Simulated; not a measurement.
## MnSe in F-43m, not its usual structure: parallel and opposed starts

Wanted: the moments of MnSe in F-43m, not its usual structure and the energy of each order that was tried.

Main program and level: unnamed code; PBEsol with U = 4 eV on Mn d; plane-wave spin-polarised DFT, collinear, PAW, self-consistent single point; PAW set soft_1.

This is a report of a sequence of runs, with most program output left out.

The database entry behind the starting cell is an old determination (1938), so it need not match the best structure at ambient conditions.

### 1. Set-up

The structure is cubic, space group F-43m (No. 216). The conventional cell has a = 5.820 Å, b = 5.820 Å, c = 5.820 Å, α = 90.00°, β = 90.00°, γ = 90.00°. Mn has 4 Se at 2.52 Å nearest. Nearest to Se lie 4 Mn at 2.52 Å. Farther neighbours and most contacts between anions are not listed.

### 2. Start 1: ferro +

The first start has every moment pointing the same way.

File input.yaml:

```yaml
crystal:
  lattice:
    - [0.0, 2.91, 2.91]
    - [2.91, 0.0, 2.91]
    - [2.91, 2.91, 0.0]
  atoms:
    - { symbol: Mn, position: [0.0, 0.0, 0.0], spin: 4.5 }
    - { symbol: Se, position: [0.25, 0.25, 0.25] }
magnetization:
  spin_polarized: true
kpoints:
  mp_grid: { grid: [8, 8, 8] }
hamiltonian:
  xc: pbesol
  hubbard:
    sites: [{ species: Mn, l: d, u_eff: 4.0 }]
    projectors: ortho-atomic
  pseudopotentials: { kind: paw, paw: { folder: soft_1 }, xc_functional: pbe }
scf:
  occupations: { method: fermi_dirac, width: 0.05 }
checkpoint:
  write: ground.run
  compress: false
  write_wavefunctions: false
  write_every: 100000
```

Launch:

```console
$ dft run input.yaml --threads 4 --pin off --max-ram 8192MiB --backend cpu --events-out ev --progress --plain --runs-dir out
```

Elapsed: 3 s, on 4 threads of Arm Neoverse V1, shared host; peak memory 0.35 GiB; 9.3 s of CPU time.

Site moment by atom:

| atom | site moment (μB) |
| --- | --- |
| Mn1 | 4.41 |
| Se2 | 0.03 |

The run ends ferromagnetic, with moments up to 4.41 μB.

### 3. Run 2 (antiferro q=(0,1/2,1/2) +−)

Wavevectors q are in fractions of the reciprocal vectors of the first cell as typed.

Now an order with opposed moments, at the same cutoff and smearing.

The shells start from the occupation matrices of the lowest run so far, in the hope that the orders share one orbital state.

The cell is doubled to 4 atoms to hold this order.

File input.yaml:

```yaml
crystal:
  lattice:
    - [0.0, 2.91, 2.91]
    - [5.82, 0.0, 5.82]
    - [5.82, 2.91, 2.91]
  atoms:
    - { symbol: Mn, position: [0.0, 0.0, 0.0], spin: 4.5 }
    - { symbol: Mn, position: [0.0, 0.5, 0.0], spin: -4.5 }
    - { symbol: Se, position: [0.25, 0.0, 0.25] }
    - { symbol: Se, position: [0.25, 0.5, 0.25] }
magnetization:
  spin_polarized: true
kpoints:
  mp_grid: { grid: [8, 4, 8] }
hamiltonian:
  xc: pbesol
  hubbard:
    occupation_matrices:
      a0_more:
        matrix:
          - [0.9969, 0.0, 0.0, 0.0, 0.0]
          - [0.0, 0.9941, 0.0, 0.0, 0.0]
          - [0.0, 0.0, 0.9941, 0.0, 0.0]
          - [0.0, 0.0, 0.0, 0.9969, 0.0]
          - [0.0, 0.0, 0.0, 0.0, 0.9941]
      a0_less:
        matrix:
          - [0.0242, 0.0, 0.0, 0.0, 0.0]
          - [0.0, 0.0742, 0.0, 0.0, 0.0]
          - [0.0, 0.0, 0.0742, 0.0, 0.0]
          - [0.0, 0.0, 0.0, 0.0242, 0.0]
          - [0.0, 0.0, 0.0, 0.0, 0.0742]
    sites:
      - { site: 0, l: d, u_eff: 4.0, starting_ns: [{ spin: up, occupation_matrix: a0_more }, { spin: down, occupation_matrix: a0_less }] }
      - { site: 1, l: d, u_eff: 4.0, starting_ns: [{ spin: up, occupation_matrix: a0_less }, { spin: down, occupation_matrix: a0_more }] }
    projectors: ortho-atomic
  pseudopotentials: { kind: paw, paw: { folder: soft_1 }, xc_functional: pbe }
scf:
  occupations: { method: fermi_dirac, width: 0.05 }
  lower_state_search: "off"
checkpoint:
  write: ground.run
  compress: false
  write_wavefunctions: false
  write_every: 100000
```

Run time: 5.7 s. Hardware: 4 threads; peak memory 0.52 GiB; 22 s of CPU time.

Site moment by atom:

| atom | site moment (μB) |
| --- | --- |
| Mn1 | 4.34 |
| Mn2 | -4.34 |
| Se3 | 0.00 |
| Se4 | 0.00 |

The run ends antiferromagnetic, with moments up to 4.34 μB, 38.3 meV an atom below the first run in free energy.

### 4. Run 3 (antiferro q=(0,0,1/2) +−)

The density is converged from the given moments; the state reached depends on that start.

The shells start from the occupation matrices of the lowest run so far, in the hope that the orders share one orbital state.

This order needs a doubled cell of 4 atoms.

This run holds the same structure in another cell (b 8.231 → 4.115 Å, c 7.128 → 8.231 Å, α 30.0 → 60.0°, β 54.7 → 60.0°).

File input.yaml:

```yaml
crystal:
  lattice:
    - [0.0, 2.91, 2.91]
    - [2.91, 0.0, 2.91]
    - [5.82, 5.82, 0.0]
  atoms:
    - { symbol: Mn, position: [0.0, 0.0, 0.0], spin: 4.5 }
    - { symbol: Mn, position: [0.0, 0.0, 0.5], spin: -4.5 }
    - { symbol: Se, position: [0.25, 0.25, 0.125] }
    - { symbol: Se, position: [0.25, 0.25, 0.625] }
magnetization:
  spin_polarized: true
kpoints:
  mp_grid: { grid: [8, 8, 4] }
hamiltonian:
  xc: pbesol
  hubbard:
    occupation_matrices:
      a0_more:
        matrix:
          - [0.9965, 0.0, 0.0, 0.0, 0.0]
          - [0.0, 0.9924, 0.0, 0.0, 0.0]
          - [0.0, 0.0, 0.9912, 0.0, 0.0]
          - [0.0, 0.0, 0.0, 0.9966, 0.0]
          - [0.0, 0.0, 0.0, 0.0, 0.9924]
      a0_less:
        matrix:
          - [0.0304, 0.0, 0.0, 0.0014, 0.0]
          - [0.0, 0.0842, 0.0, 0.0, 0.0]
          - [0.0, 0.0, 0.091, 0.0, 0.0]
          - [0.0014, 0.0, 0.0, 0.0288, 0.0]
          - [0.0, 0.0, 0.0, 0.0, 0.0842]
    sites:
      - { site: 0, l: d, u_eff: 4.0, starting_ns: [{ spin: up, occupation_matrix: a0_more }, { spin: down, occupation_matrix: a0_less }] }
      - { site: 1, l: d, u_eff: 4.0, starting_ns: [{ spin: up, occupation_matrix: a0_less }, { spin: down, occupation_matrix: a0_more }] }
    projectors: ortho-atomic
  pseudopotentials: { kind: paw, paw: { folder: soft_1 }, xc_functional: pbe }
scf:
  occupations: { method: fermi_dirac, width: 0.05 }
  lower_state_search: "off"
checkpoint:
  write: ground.run
  compress: false
  write_wavefunctions: false
  write_every: 100000
```

Wall time 19 s (4 threads); peak memory 0.97 GiB; 73 s of CPU time.

Site moment by atom:

| atom | site moment (μB) |
| --- | --- |
| Mn1 | 4.35 |
| Mn2 | -4.35 |
| Se3 | 0.01 |
| Se4 | -0.01 |

The run ends antiferromagnetic, with moments up to 4.35 μB, 29.4 meV an atom below the first run in free energy.

### 5. Order 4, typed as ferro +

The same order again, its shells started from the orbital state of the lowest run.

input.yaml, as its differences from that of step 4:

```diff
@@ -4,8 +4,6 @@
     - [2.91, 0.0, 2.91]
-    - [5.82, 5.82, 0.0]
+    - [2.91, 2.91, 0.0]
   atoms:
     - { symbol: Mn, position: [0.0, 0.0, 0.0], spin: 4.5 }
-    - { symbol: Mn, position: [0.0, 0.0, 0.5], spin: -4.5 }
-    - { symbol: Se, position: [0.25, 0.25, 0.125] }
-    - { symbol: Se, position: [0.25, 0.25, 0.625] }
+    - { symbol: Se, position: [0.25, 0.25, 0.25] }
 magnetization:
@@ -13,3 +11,3 @@
 kpoints:
-  mp_grid: { grid: [8, 8, 4] }
+  mp_grid: { grid: [8, 8, 8] }
 hamiltonian:
@@ -34,3 +32,2 @@
       - { site: 0, l: d, u_eff: 4.0, starting_ns: [{ spin: up, occupation_matrix: a0_more }, { spin: down, occupation_matrix: a0_less }] }
-      - { site: 1, l: d, u_eff: 4.0, starting_ns: [{ spin: up, occupation_matrix: a0_less }, { spin: down, occupation_matrix: a0_more }] }
     projectors: ortho-atomic
```

It took 6.2 s on 4 threads; peak memory 0.5 GiB; 23 s of CPU time.

The run ends ferromagnetic, with moments up to 4.41 μB.

It ends on the same state as the earlier run of this order.

### 6. Energies of the orders

Lowest of the starts tried; no proof of the ground state. Ranking, by row:

| typed order | final state | order kept | energy over the lowest (meV an atom) | energy (meV a magnetic atom) | largest moment (μB) | net moment (μB a cell) | atoms |
| --- | --- | --- | --- | --- | --- | --- | --- |
| antiferro q=(0,1/2,1/2) +- | antiferromagnetic | yes | 0 | 0 | 4.338 | 0 | 4 |
| antiferro q=(0,0,1/2) +- | antiferromagnetic | yes | 8.832 | 17.66 | 4.355 | 0 | 4 |
| ferro + | ferromagnetic | yes | 38.27 | 76.54 | 4.412 | 5 | 2 |

### 7. Do the couplings give these energies?

Couplings from a run on the lowest state (constrained moments), the nearest shells, then any above a tenth of the largest J:

| pair | distance (Å) | mean J (meV) | range within the shell (meV) |
| --- | --- | --- | --- |
| Mn–Mn | 4.12 | -4.27 | 0.16 |
| Mn–Mn | 5.82 | -0.0541 | 0.047 |
| Mn–Mn | 7.13 | 0.0430 | 0 |
| Mn–Mn | 8.23 | 6.7e-5 | 0.0083 |
| Mn–Mn | 9.20 | -0.00241 | 0 |
| Mn–Mn | 10.08 | 9.4e-4 | 0 |

With E = −Σ J e·e over ordered pairs, summed pair by pair out to 10.89 Å, the orders cost (meV a magnetic atom):

| typed order | self-consistent | from the couplings |
| --- | --- | --- |
| antiferro q=(0,1/2,1/2) +- | 0.0 | 0.0 |
| antiferro q=(0,0,1/2) +- | 17.7 | 15.3 |
| ferro + | 76.5 | 66.2 |

### 8. Summary of results

* lowest state found: antiferromagnetic (typed antiferro q=(0,1/2,1/2) +−)
* largest site moment in that state: 4.34 μB
* net moment a cell in that state: 0 μB
* next state: antiferromagnetic, 17.7 meV a magnetic atom higher

In words: Of the runs that finished, the antiferromagnetic state from the start «antiferro q=(0,1/2,1/2) +−» lies lowest, with moments up to 4.34 μB, 18 meV a magnetic atom below the next, another antiferromagnetic state. The moments on Mn change by no more than 2 % between the orders, so they keep their size. A coupling run on the lowest state with moments reads a negative rotation (-4.0 meV a cell at q = (-0.50, -0.50, 0.00) of its cell, a point of a coarse mesh), so another order, collinear or not, may lie lower; for orders in the ranking the self-consistent energies outweigh this reading. The couplings rank the orders as the self-consistent runs do; the largest miss is 10.4 meV, on an order at 76.5 meV.

Caveats: Only 3 distinct collinear end states were compared; further patterns, canted and longer-period orders are not in the ranking. The cell is a database entry; whether it is the phase that this substance takes at low temperature was not checked, so the results belong to this structure alone. The program's own search for lower states was off in the run that this rests on.

[Logs and program files are shortened in this print: banners, set-up blocks, solver, clock and traceback lines can be left out without a mark of their own.]

[Logs are printed without paths, hosts, clocks, repeated set-up lines and the standing remarks that a program may print on its own settings, such as how far it seeks lower states.]

[Hosts, paths, dates, database ids (printed as entryN), source tags and the programs' standing remarks are cut or masked in the printed files.]

[Where a cell is said to come from a database of computed structures, the database is the Materials Project.]
